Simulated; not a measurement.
## BP (F-43m): V_B, q = 0

Aim: the structure, spin and electronic states of V_B in BP (F-43m) with charge 0. The model is a cell of 54 host atoms with 1 B taken out.

Program: an electronic-structure code. Level of theory: plane-wave PAW DFT, r2SCAN; relaxation and single points of a defect supercell. Results are calculated unless marked as measured.

**1. Starting point**

The cell holds 53 atoms: 26 B and 27 P. Cell: a = 9.479 Å, b = 9.479 Å, c = 9.479 Å, α = 60.0°, β = 60.0°, γ = 60.0°. It derives from BP (space group F-43m). Nearest the centre at fractional (0.667, 0.333, 0.667): P22 at 1.93 Å, P40 at 1.93 Å, P28 at 1.93 Å, P24 at 1.93 Å, B41 at 3.16 Å, B37 at 3.16 Å, B35 at 3.16 Å, B43 at 3.16 Å.

Coordinates:

```xyz
53
Lattice="0.0000 6.7025 6.7025 6.7025 0.0000 6.7025 6.7025 6.7025 0.0000" Properties=species:S:1:pos:R:3 pbc="T T T"
B     0.0000    0.0000    0.0000
P     3.3512    3.3512    3.3512
B     2.2342    2.2342    0.0000
P     5.5854    5.5854    3.3512
B     4.4683    4.4683    0.0000
P     7.8196    7.8196    3.3512
B     2.2342    0.0000    2.2342
P     5.5854    3.3512    5.5854
B     4.4683    2.2342    2.2342
P     7.8196    5.5854    5.5854
B     6.7025    4.4683    2.2342
P    10.0537    7.8196    5.5854
B     4.4683    0.0000    4.4683
P     7.8196    3.3512    7.8196
B     6.7025    2.2342    4.4683
P    10.0537    5.5854    7.8196
B     8.9367    4.4683    4.4683
P    12.2879    7.8196    7.8196
B     0.0000    2.2342    2.2342
P     3.3512    5.5854    5.5854
B     2.2342    4.4683    2.2342
P     5.5854    7.8196    5.5854
B     4.4683    6.7025    2.2342
P     7.8196   10.0537    5.5854
B     2.2342    2.2342    4.4683
P     5.5854    5.5854    7.8196
B     4.4683    4.4683    4.4683
P     7.8196    7.8196    7.8196
B     6.7025    6.7025    4.4683
P    10.0537   10.0537    7.8196
B     4.4683    2.2342    6.7025
P     7.8196    5.5854   10.0537
B     6.7025    4.4683    6.7025
P    10.0537    7.8196   10.0537
B     8.9367    6.7025    6.7025
P    12.2879   10.0537   10.0537
B     0.0000    4.4683    4.4683
P     3.3512    7.8196    7.8196
B     2.2342    6.7025    4.4683
P     5.5854   10.0537    7.8196
B     4.4683    8.9367    4.4683
P     7.8196   12.2879    7.8196
B     2.2342    4.4683    6.7025
P     5.5854    7.8196   10.0537
B     4.4683    6.7025    6.7025
P     7.8196   10.0537   10.0537
P    10.0537   12.2879   10.0537
B     4.4683    4.4683    8.9367
P     7.8196    7.8196   12.2879
B     6.7025    6.7025    8.9367
P    10.0537   10.0537   12.2879
B     8.9367    8.9367    8.9367
P    12.2879   12.2879   12.2879
```

Known beforehand: the electronic dielectric constant, 9.31, and the static one, 9.42, computed on the host (DFPT, PBEsol, on the r2SCAN cell), and a cell off the functional's own equilibrium shifts the ionic part.

The relaxed host is scaled by −1.5 % along all axes; the dielectric constants are those of the unstrained host.

The cell's shortest repeat is 9.5 Å.

Spin is on, and the cell's moment is fixed at 1 μB.

**2. Relaxing the atoms, r2SCAN**

Random displacements of about 0.05 Å break the site symmetry at the start, so that the relaxation can reach a distorted minimum if there is one. Forces are taken on a 2×2×2 shifted mesh. The electron count is odd, so at least one spin is unpaired; this run locks the moment at 1 μB.

File q0_M1.relax/input.yaml:

```yaml
crystal:
  lattice:
    - [0.0, 2.23416263, 2.23416263]
    - [2.23416263, 0.0, 2.23416263]
    - [2.23416263, 2.23416263, 0.0]
  atoms:
    - { symbol: B, position: [0.0, 0.0, 0.0] }
    - { symbol: P, position: [0.75, 0.75, 0.75] }
  supercell: [3, 3, 3]
  defects: [{ vacancy: 46 }]
basis:
  ecutwfc: 500
  xc_grid: 2
hamiltonian:
  xc: r2scan
  pseudopotentials: { kind: paw, paw: { folder: soft_1 } }
kpoints:
  mp_grid: { grid: [2, 2, 2], shift: [0.5, 0.5, 0.5] }
magnetization:
  spin_polarized: true
  initial_magnetization: 1
  spin_locking: { lock_magnetization: hard }
scf:
  occupations: { method: fixed }
  max_iter: 80
output:
  forces: true
  charged_corrections: { epsilon: 9.31, static_epsilon: 9.42 }
relax:
  f_tol: 0.02
  max_steps: 80
  random_displacement: { amplitude: 0.05, seed: 8799 }
checkpoint:
  write: "../q0_M1.relax.run"
  compress: false
  write_wavefunctions: true
  write_every: 100000
```

Launch:

```sh
dft run input.yaml --threads 8 --pin off --max-ram 15073MiB --backend cpu --events-out ev --progress --plain --runs-dir out
```

Numbers of over 12 decimals in the logs are rounded to 6 here.

Output:

```text
[... repeated set-up lines and file paths are left out, and long positions are rounded to six places ...]
Warning: This run holds its total moment fixed (magnetization.spin_locking.lock_magnetization: hard) and mixes its density by anderson or broyden (scf.mixing.algorithm, typed or taken by auto). [...]
Engine: dft, x86_64-unknown-linux-gnu
Pseudopotentials: kind: paw
Pseudopotential: B, paw, valence charge 3, recommended cutoff 500 eV (meta_gga), soft_1/B.paw
Pseudopotential: P, paw, valence charge 5, recommended cutoff 500 eV (meta_gga), soft_1/P.paw
Functional definition: r2SCAN
  parameter k0 = 0.174
  parameter k1 = 0.065
  parameter a1 = 4.9479
  exchange = r2scan_x(k0 = k0, k1 = k1, a1 = a1)
  correlation = r2scan_c
Crystal: 53 atoms, lattice volume = 602.196 Å³
Basis set: ecut = 500 eV, 15353 PW (Γ), exchange–correlation on 144×144×144 points (8 copies of the dense FFT grid, shifted against one another)
Bands: 160, of which v1, the nominal top of the filled ones, is band 107 counted from 1 (106 counted from 0)
Symmetry: 1 space group operations
k-points: 4 of 8 (time reversal used)
Non-local potential: B, projectors of the file, l = 0: 2, l = 1: 2, l = 2: 1
Non-local potential: P, projectors of the file, l = 0: 2, l = 1: 2, l = 2: 1
PAW form: soft (Blöchl's): semilocal exchange-correlation on the pseudo side does not see the compensation charge
PAW frozen core: B, regenerated for the run's functional (the file was generated under x = pbe(κ = 0.804, μ = 0.219515), c = pbe(β = 0.066725))
PAW frozen core: P, regenerated for the run's functional (the file was generated under x = pbe(κ = 0.804, μ = 0.219515), c = pbe(β = 0.066725))
PAW one-centre angular grid: B, 302 points (default); XC on 223 of its mesh's 2233 points in the sphere
PAW one-centre angular grid: P, 302 points (default); XC on 160 Gauss nodes
Initial density: superposition of atomic densities (chi_scale 0.1, normalization cell)
Starting moments: Σ|m| = 1 μB on 53 of 53 sites
Initial wavefunctions: pseudopotential atomic-orbital guess
Functional: x = r2scan, c = r2scan; τ floored in thin density (d = 2e-4 eV/Å³)
SCF iter   1: F=—  HF=-24598.940864 eV  |F-HF|=—  |Δ(HF+E_count)|=         —  Δρ=4.53e-2 (↑4.49e-2 ↓4.53e-2)  dr2=5.36e1  dr2_τ=1.57e0  dr2_m=3.73e-2  M=1.000 μB ∫|m|=1.002 μB  β_m=1.20  ethr=3.10e-3  ⟨swp⟩=5.5  Hψ=4581  notcnv=0  defer=404
preconditioner: auto → Resta (q_TF=auto, 2.294 Å⁻¹)  ε∞=4.5  [insulator: Δε(μ)=0.119 eV  Ē_g=11.865 eV  n_scr=112 (ndim 8)  ℏωp=22.1 eV  f_vac=0.000  ε∞_Penn≈4.5]
spin=Collinear: Resta preconditioning applied to the charge; magnetization (m = ρ↑ − ρ↓) channel mixes plain (no charge-response kernel on spin).
SCF iter   2: F=—  HF=-24591.715384 eV  |F-HF|=—  |Δ(HF+E_count)|=    7.23e0  Δρ=3.10e-2 (↑3.09e-2 ↓3.10e-2)  dr2=2.38e1  dr2_τ=5.15e-2  dr2_m=1.49e-3  M=1.000 μB ∫|m|=1.061 μB  β_m=1.20  ethr=3.10e-3  ⟨swp⟩=2.2  Hψ=2189  notcnv=0  defer=407  κ⁻¹=1.0e0(r=1)
SCF iter   3: F=—  HF=-24587.904685 eV  |F-HF|=—  |Δ(HF+E_count)|=    3.81e0  Δρ=1.08e-2 (↑1.07e-2 ↓1.08e-2)  dr2=2.59e0  dr2_τ=1.06e-2  dr2_m=9.13e-4  M=1.000 μB ∫|m|=1.134 μB  β_m=1.20  ethr=3.10e-3  ⟨swp⟩=2.9  Hψ=1798  notcnv=0  defer=407  κ⁻¹=6.3e-2(r=2)
SCF iter   4: F=—  HF=-24587.804129 eV  |F-HF|=—  |Δ(HF+E_count)|=   1.01e-1  Δρ=5.46e-3 (↑5.37e-3 ↓5.46e-3)  dr2=7.51e-1  dr2_τ=2.33e-3  dr2_m=1.50e-4  M=1.000 μB ∫|m|=1.118 μB  β_m=1.20  ethr=1.22e-3  ⟨swp⟩=2.5  Hψ=1666  notcnv=0  defer=410  κ⁻¹=6.9e-3(r=3)
SCF iter   5: F=—  HF=-24587.777188 eV  |F-HF|=—  |Δ(HF+E_count)|=   2.69e-2  Δρ=1.13e-3 (↑1.00e-3 ↓1.13e-3)  dr2=2.69e-2  dr2_τ=4.88e-4  dr2_m=3.52e-4  M=1.000 μB ∫|m|=1.091 μB  β_m=1.20  ethr=3.53e-4  ⟨swp⟩=3.1  Hψ=2015  notcnv=0  defer=411  κ⁻¹=1.5e-4(r=4)
SCF iter   6: F=—  HF=-24587.780832 eV  |F-HF|=—  |Δ(HF+E_count)|=   3.64e-3  Δρ=7.33e-4 (↑7.33e-4 ↓6.81e-4)  dr2=7.92e-3  dr2_τ=1.18e-4  dr2_m=4.63e-5  M=1.000 μB ∫|m|=1.105 μB  β_m=1.20  ethr=1.27e-5  ⟨swp⟩=3.1  Hψ=1541  notcnv=0  defer=412  κ⁻¹=1.2e-4(r=5)
SCF iter   7: F=—  HF=-24587.783874 eV  |F-HF|=—  |Δ(HF+E_count)|=   3.04e-3  Δρ=3.50e-4 (↑3.50e-4 ↓3.22e-4)  dr2=1.31e-3  dr2_τ=3.63e-5  dr2_m=1.13e-5  M=1.000 μB ∫|m|=1.105 μB  β_m=1.20  ethr=3.72e-6  ⟨swp⟩=3.0  Hψ=2148  notcnv=0  defer=412  κ⁻¹=2.1e-5(r=6)
SCF iter   8: F=—  HF=-24587.784594 eV  |F-HF|=—  |Δ(HF+E_count)|=   7.20e-4  Δρ=1.79e-4 (↑1.67e-4 ↓1.79e-4)  dr2=3.41e-4  dr2_τ=8.09e-6  dr2_m=2.02e-6  M=1.000 μB ∫|m|=1.099 μB  β_m=1.20  ethr=6.17e-7  ⟨swp⟩=2.2  Hψ=1640  notcnv=0  defer=412  κ⁻¹=7.3e-6(r=7)
SCF iter   9: F=—  HF=-24587.784858 eV  |F-HF|=—  |Δ(HF+E_count)|=   2.64e-4  Δρ=2.56e-5 (↑2.49e-5 ↓2.56e-5)  dr2=1.36e-5  dr2_τ=2.77e-7  dr2_m=4.05e-7  M=1.000 μB ∫|m|=1.099 μB  β_m=1.20  ethr=1.60e-7  ⟨swp⟩=2.1  Hψ=1615  notcnv=0  defer=412  κ⁻¹=7.6e-7(r=8)
SCF iter  10: F=—  HF=-24587.784860 eV  |F-HF|=—  |Δ(HF+E_count)|=   1.82e-6  Δρ=1.31e-5 (↑1.31e-5 ↓1.19e-5)  dr2=2.69e-6  dr2_τ=1.49e-7  dr2_m=3.60e-8  M=1.000 μB ∫|m|=1.100 μB  β_m=1.20  ethr=4.69e-9  ⟨swp⟩=5.1  Hψ=3390  notcnv=0  κ⁻¹=1.1e-7(r=8)
SCF iter  11: F=-24587.784858 eV  HF=-24587.784858 eV  |F-HF|=2.42e-7  |Δ(HF+E_count)|=   1.68e-6  Δρ=5.81e-6 (↑5.81e-6 ↓5.57e-6)  dr2=4.58e-7  dr2_τ=3.77e-8  dr2_m=1.02e-8  M=1.000 μB ∫|m|=1.100 μB  ethr=1.26e-9  ⟨swp⟩=4.0  Hψ=2892  notcnv=0
SCF 1 converged in 11 iterations: F = -24587.784858 eV  dr2 = 4.58e-7
  greatest PAW one-centre occupation: 0.792 electrons in one spin orbital (limit 2), on the P atom at site 21 (counted from 0), in its partial waves of l = 0
relax step   1: F+E_penalty+E_count = -24587.78485777 eV  Δ(F+E_penalty+E_count) = +0.000e0 eV  max|allowed force component| = 1.858e0 eV/Å  Δτ_max = 0.0000 Å  (11 SCF iters, dr2 threshold 1.00e-5 eV, accepted)
[... the SCF cycles and remarks between the steps are left out from here to the last step ...]
relax step   2: F+E_penalty+E_count = -24588.93616614 eV  Δ(F+E_penalty+E_count) = -1.151e0 eV  max|allowed force component| = 9.234e-1 eV/Å  Δτ_max = 0.0538 Å  (7 SCF iters, dr2 threshold 1.00e-4 eV, accepted)
relax step   3: F+E_penalty+E_count = -24589.23803863 eV  Δ(F+E_penalty+E_count) = -3.019e-1 eV  max|allowed force component| = 9.913e-2 eV/Å  Δτ_max = 0.0373 Å  (7 SCF iters, dr2 threshold 5.33e-5 eV, accepted)
relax step   4: F+E_penalty+E_count = -24589.23429147 eV  Δ(F+E_penalty+E_count) = +3.747e-3 eV  max|allowed force component| = 1.693e-1 eV/Å  Δτ_max = 0.0167 Å  (8 SCF iters, dr2 threshold 6.14e-7 eV, rejected (line search))
[...]
SCF iter   1: F=—  HF=-24589.240917 eV  |F-HF|=—  |Δ(HF+E_count)|=         —  Δρ=1.97e-4 (↑1.97e-4 ↓1.28e-4)  dr2=6.70e-4  dr2_τ=4.01e-5  dr2_m=2.50e-5  M=1.000 μB ∫|m|=1.096 μB  β_m=1.20  ethr=3.18e-6  ⟨swp⟩=5.0  Hψ=2574  notcnv=0  defer=412
SCF iter   2: F=—  HF=-24589.241047 eV  |F-HF|=—  |Δ(HF+E_count)|=   1.29e-4  Δρ=1.44e-4 (↑1.44e-4 ↓1.01e-4)  dr2=3.54e-4  dr2_τ=6.61e-7  dr2_m=1.08e-5  M=1.000 μB ∫|m|=1.096 μB  β_m=1.20  ethr=3.15e-7  ⟨swp⟩=2.0  Hψ=1752  notcnv=0  defer=410  κ⁻¹=1.0e0(r=1)
SCF iter   3: F=—  HF=-24589.241089 eV  |F-HF|=—  |Δ(HF+E_count)|=   4.20e-5  Δρ=5.83e-5 (↑5.83e-5 ↓4.92e-5)  dr2=4.84e-5  dr2_τ=1.47e-7  dr2_m=1.77e-6  M=1.000 μB ∫|m|=1.095 μB  β_m=1.20  ethr=1.66e-7  ⟨swp⟩=3.0  Hψ=1748  notcnv=0  defer=401  κ⁻¹=1.2e-1(r=2)
SCF iter   4: F=—  HF=-24589.240911 eV  |F-HF|=—  |Δ(HF+E_count)|=   1.77e-4  Δρ=2.67e-5 (↑2.67e-5 ↓2.62e-5)  dr2=1.22e-5  dr2_τ=3.52e-8  dr2_m=3.64e-7  M=1.000 μB ∫|m|=1.095 μB  β_m=1.20  ethr=2.27e-8  ⟨swp⟩=3.0  Hψ=1826  notcnv=0  defer=401  κ⁻¹=8.4e-3(r=3)
SCF iter   5: F=—  HF=-24589.240920 eV  |F-HF|=—  |Δ(HF+E_count)|=   8.80e-6  Δρ=1.17e-5 (↑1.17e-5 ↓6.24e-6)  dr2=1.69e-6  dr2_τ=6.18e-9  dr2_m=1.06e-7  M=1.000 μB ∫|m|=1.094 μB  β_m=1.20  ethr=5.72e-9  ⟨swp⟩=3.0  Hψ=1903  notcnv=0  defer=401  κ⁻¹=6.9e-4(r=4)
SCF iter   6: F=—  HF=-24589.240921 eV  |F-HF|=—  |Δ(HF+E_count)|=   1.44e-6  Δρ=7.39e-6 (↑7.39e-6 ↓5.90e-6)  dr2=8.53e-7  dr2_τ=2.14e-9  dr2_m=1.51e-8  M=1.000 μB ∫|m|=1.094 μB  β_m=1.20  ethr=7.95e-10  ⟨swp⟩=3.0  Hψ=1789  notcnv=0  defer=401  κ⁻¹=3.4e-4(r=5)
SCF iter   7: F=—  HF=-24589.240922 eV  |F-HF|=—  |Δ(HF+E_count)|=   5.76e-7  Δρ=2.78e-6 (↑2.28e-6 ↓2.78e-6)  dr2=8.75e-8  dr2_τ=7.70e-10  dr2_m=6.44e-9  M=1.000 μB ∫|m|=1.094 μB  β_m=1.20  ethr=4.69e-11  ⟨swp⟩=3.1  Hψ=4552  notcnv=0  κ⁻¹=9.9e-5(r=6)
SCF iter   8: F=—  HF=-24589.240922 eV  |F-HF|=—  |Δ(HF+E_count)|=   8.14e-8  Δρ=1.33e-6 (↑1.06e-6 ↓1.33e-6)  dr2=2.81e-8  dr2_τ=1.05e-10  dr2_m=8.38e-10  M=1.000 μB ∫|m|=1.094 μB  β_m=1.20  ethr=4.11e-11  ⟨swp⟩=5.0  Hψ=3386  notcnv=0  κ⁻¹=4.5e-5(r=7)
SCF iter   9: F=-24589.240922 eV  HF=-24589.240922 eV  |F-HF|=2.99e-9  |Δ(HF+E_count)|=   2.05e-8  Δρ=5.03e-7 (↑5.03e-7 ↓4.55e-7)  dr2=3.78e-9  dr2_τ=3.79e-11  dr2_m=1.87e-10  M=1.000 μB ∫|m|=1.094 μB  ethr=1.32e-11  ⟨swp⟩=4.4  Hψ=3249  notcnv=0
SCF 10 converged in 9 iterations: F = -24589.240922 eV  dr2 = 3.78e-9
relax step  10: F+E_penalty+E_count = -24589.24092218 eV  Δ(F+E_penalty+E_count) = +5.035e-6 eV  max|allowed force component| = 1.969e-2 eV/Å  Δτ_max = 0.0052 Å  (9 SCF iters, accepted)
NSCF: frozen V_eff on 4 k-points
the band table was solved once a step of the walk had ended and its energy, with any forces and stress, was formed, with the checks that follow a solve (7873 applications of the Hamiltonian). They found nothing against the state; [...]
iter 1 solved again at ethr=1.77e-12 eV; its pass at ethr=3.10e-3 eV (dr2=3.78e-9 eV) is discarded
SCF iter   1: F=—  HF=-24589.240922 eV  |F-HF|=—  |Δ(HF+E_count)|=         —  Δρ=5.03e-7 (↑5.03e-7 ↓4.55e-7)  dr2=3.77e-9  dr2_τ=3.80e-11  dr2_m=1.87e-10  M=1.000 μB ∫|m|=1.094 μB  β_m=1.20  ethr=1.77e-12  ⟨swp⟩=2.0  Hψ=4379  notcnv=0
SCF iter   2: F=-24589.240922 eV  HF=-24589.240922 eV  |F-HF|=1.76e-9  |Δ(HF+E_count)|=   1.96e-9  Δρ=3.93e-7 (↑3.93e-7 ↓3.46e-7)  dr2=2.66e-9  dr2_τ=1.05e-11  dr2_m=5.96e-11  M=1.000 μB ∫|m|=1.094 μB  ethr=1.77e-12  ⟨swp⟩=2.9  Hψ=2173  notcnv=0
SCF 11 converged in 2 iterations: F = -24589.240922 eV  dr2 = 2.66e-9
NSCF: frozen V_eff on 4 k-points
the band table was solved once a step of the walk had ended and its energy, with any forces and stress, was formed, with the checks that follow a solve (4794 applications of the Hamiltonian). They found nothing against the state; [...]
SCF converged after 2 iterations
Stability not checked: this state was not tested for a lower state beside it, because the mixer in use, unlike msr1, does not test its closes by its own steps (another_mixer; see scf.mixing.algorithm and scf.lower_state_search)
Magnetization: 1.0000 μB (107.0000 up, 106.0000 down)
Absolute magnetization: 1.0966 μB (∫|ρ↑−ρ↓|, with the PAW one-centre terms)
Spin contamination: 0.0109 ħ² per cell (⟨S²⟩ above its minimum at these occupations)
Per-site moments (μB) at R_I (Å): [(-6.182818567421197e-5, 0.797510), (0.00776842, 0.796007), (-0.000401465, 0.797785), [... 50 left out ...]
Free energy (F): -24589.240922 eV
Harris-Foulkes:  -24589.240922 eV  (|F-HF|=1.76e-9)
Internal energy: -24589.240922 eV  (E = F + TS)
E sigma→0 (E₀):  -24589.240922 eV
Fermi energy:    10.264939 (↑ 10.271640, ↓ 10.102635) eV
--- Per-component energies (eV) ---
  E_band       = 572.297070
  E_kinetic    = 3258.912532
  E_local      = -1596.176634  (includes V_loc(G=0)·N_el)
  E_nonlocal   = 1048.685533
  E_hartree    = 464.043527
  E_xc         = -2724.233122
  E_vxc        = -2923.558353  (∫ρ·V_xc dr)
  E_paw        = -17355.404401  (= ΣΔE_a)
  E_vpaw       = -276.373570  (= ΣTr[D̂ρ^β])
  E_aug_tail   = 0.000007  (compensation charges beyond the density's cutoff)
  E_vtau       = 132.720504  (kinetic-family band-sum trace: ∫τ·v_τ [+ j·A + Jᵃ·Aᵃ] dr)
  E_ewald      = -7682.136126
  E_core_change = -2.932238  (= ΣΔE_core)
  E_smearing   = -0.000000  (= −TS)
  E_closure    = -0.000000  (closes the sum)
  Σ components = -24589.240922   (vs F -24589.240922, Δ=0.00e0)
--- Forces (eV/Å), atoms counted from 1 ---
  atom   1  B     -0.00014643     0.00029985    -0.00091146
  atom   2  P      0.00158280     0.00116813     0.00074735
  [... 2 atoms left out ...]
  atom   5  B     -0.00046500    -0.00111925     0.00692028
  [... 5 atoms left out ...]
  atom  11  B      0.00051904    -0.00121305    -0.00153371
  [... 10 atoms left out ...]
  atom  22  P      0.00219878     0.00633283     0.00470174
  [... 1 atom left out ...]
  atom  24  P     -0.00100208    -0.00736865     0.00475241
  atom  25  B     -0.00174371     0.00059413     0.00147836
  [... 2 atoms left out ...]
  atom  28  P      0.01969029    -0.00565426    -0.00491437
  [... 6 atoms left out ...]
  atom  35  B     -0.00492810     0.00243716     0.00716255
  [... 4 atoms left out ...]
  atom  40  P     -0.00836557     0.00840937    -0.00477037
  [... 2 atoms left out ...]
  atom  43  B     -0.00032817     0.00235227     0.00085113
  [... 8 atoms left out ...]
  atom  52  B     -0.00416468     0.00102539    -0.00187879
  [... 1 atom left out ...]
  max |Σ_I F_I| component: 3.18e-3 eV/Å
--- Band table (eV; the first three rows and the last of 8) ---
  k-point 0 ↑: bands = ["-6.8484", "-5.7843", "-5.1251", "-5.1240", [... 152 left out ...] "16.0408", "16.0523", "16.0872", "16.3555"]
  k-point 1 ↑: bands = ["-6.4979", "-6.1307", "-5.7748", "-5.4555", [... 152 left out ...] "16.1555", "16.1632", "16.2345", "16.3560"]
  [... further k-points left out ...]
--- Relaxed structure (10 steps of the walk, 9 accepted, 0 SCFs on fresh bases) ---
  F+E_penalty+E_count = -24589.24092218 eV   max|allowed force component| = 1.969e-2 eV/Å
  atoms:
    - { symbol: B, position: [-0.000891, 0.000183, 0.000354] }
    - { symbol: P, position: [0.249871, 0.249469, 0.250959] }
    [... 2 atoms left out ...]
    - { symbol: B, position: [-0.004572, 0.002619, 0.667802] }
    [... 5 atoms left out ...]
    - { symbol: B, position: [-0.001845, 0.333840, 0.667214] }
    [... 10 atoms left out ...]
    - { symbol: P, position: [0.582107, 0.249705, 0.584814] }
    [... 1 atom left out ...]
    - { symbol: P, position: [0.583350, 0.249945, 0.916449] }
    - { symbol: B, position: [0.333568, 0.333321, -0.001370] }
    [... 2 atoms left out ...]
    - { symbol: P, position: [0.586145, 0.581445, 0.583624] }
    [... 6 atoms left out ...]
    - { symbol: B, position: [0.335334, 0.662781, 0.667633] }
    [... 4 atoms left out ...]
    - { symbol: P, position: [0.914443, 0.253187, 0.584127] }
    [... 2 atoms left out ...]
    - { symbol: B, position: [0.665803, 0.332933, -0.000668] }
    [... 8 atoms left out ...]
    - { symbol: B, position: [0.666548, 0.665333, 0.667035] }
    [... 1 atom left out ...]
```

Wall time 4.4 min (8 threads of Intel Xeon Platinum 8375C at 2.90GHz (Ice Lake), shared host); peak memory 5.2 GiB.

Step by step:

| step | energy less that of the first step (eV) | largest force component (eV/Å) |
| --- | --- | --- |
| 1 | 0.0000 | 1.8576 |
| 2 | -1.1513 | 0.9234 |
| 3 | -1.4532 | 0.0991 |
| 4 | -1.4494 | 0.1693 |
| 5 | -1.4560 | 0.0062 |
| 6 | -1.4560 | 0.0043 |
| 7 | -1.4560 | 0.0027 |
| 8 | -1.4560 | 0.0029 |
| 9 | -1.4561 | 0.0087 |
| 10 | -1.4561 | 0.0197 |

Relaxation step 4 was tried and not accepted.

The atoms that moved most (Å, from the sites as typed, ahead of the random displacement, the mean shift of all atoms taken out):

| atom | dx | dy | dz | length |
| --- | --- | --- | --- | --- |
| B5 | 0.023 | -0.022 | -0.008 | 0.032 |
| B35 | -0.022 | 0.021 | -0.008 | 0.031 |
| P40 | 0.024 | -0.008 | 0.012 | 0.028 |
| P28 | -0.013 | 0.022 | 0.011 | 0.028 |
| B9 | 0.016 | -0.010 | -0.011 | 0.022 |
| B50 | -0.009 | 0.013 | -0.009 | 0.018 |
| B25 | -0.012 | -0.006 | 0.007 | 0.015 |
| B43 | -0.010 | -0.009 | -0.003 | 0.014 |

The largest force component ends at 0.0197 eV/Å, within the tolerance of 0.02 eV/Å. The energy fell by 1.46 eV, counted from the randomly displaced start.

Neighbours of the ideal centre at the end:

| atom | distance (Å) |
| --- | --- |
| P40 | 1.918 |
| P28 | 1.920 |
| P24 | 1.933 |
| P22 | 1.935 |
| B5 | 3.126 |
| B35 | 3.132 |
| B9 | 3.135 |
| B50 | 3.141 |
| B11 | 3.147 |
| B43 | 3.147 |
| B52 | 3.148 |
| B45 | 3.149 |
| B25 | 3.152 |
| B37 | 3.152 |
| B41 | 3.158 |
| B29 | 3.162 |

[end of part 1 of 2]

[Logs are printed without paths, hosts, clocks, repeated set-up lines and the standing remarks that a program may print on its own settings, such as how far it seeks lower states.]

[Hosts, paths, dates, database ids (printed as entryN), source tags and the programs' standing remarks are cut or masked in the printed files.]

[A defect's name tells the site on which it was built; relaxed atoms can leave that site.]

[For some hosts the program warned that the k-mesh of the response run may be too coarse for force constants and the static dielectric constant; such warnings are not shown here.]
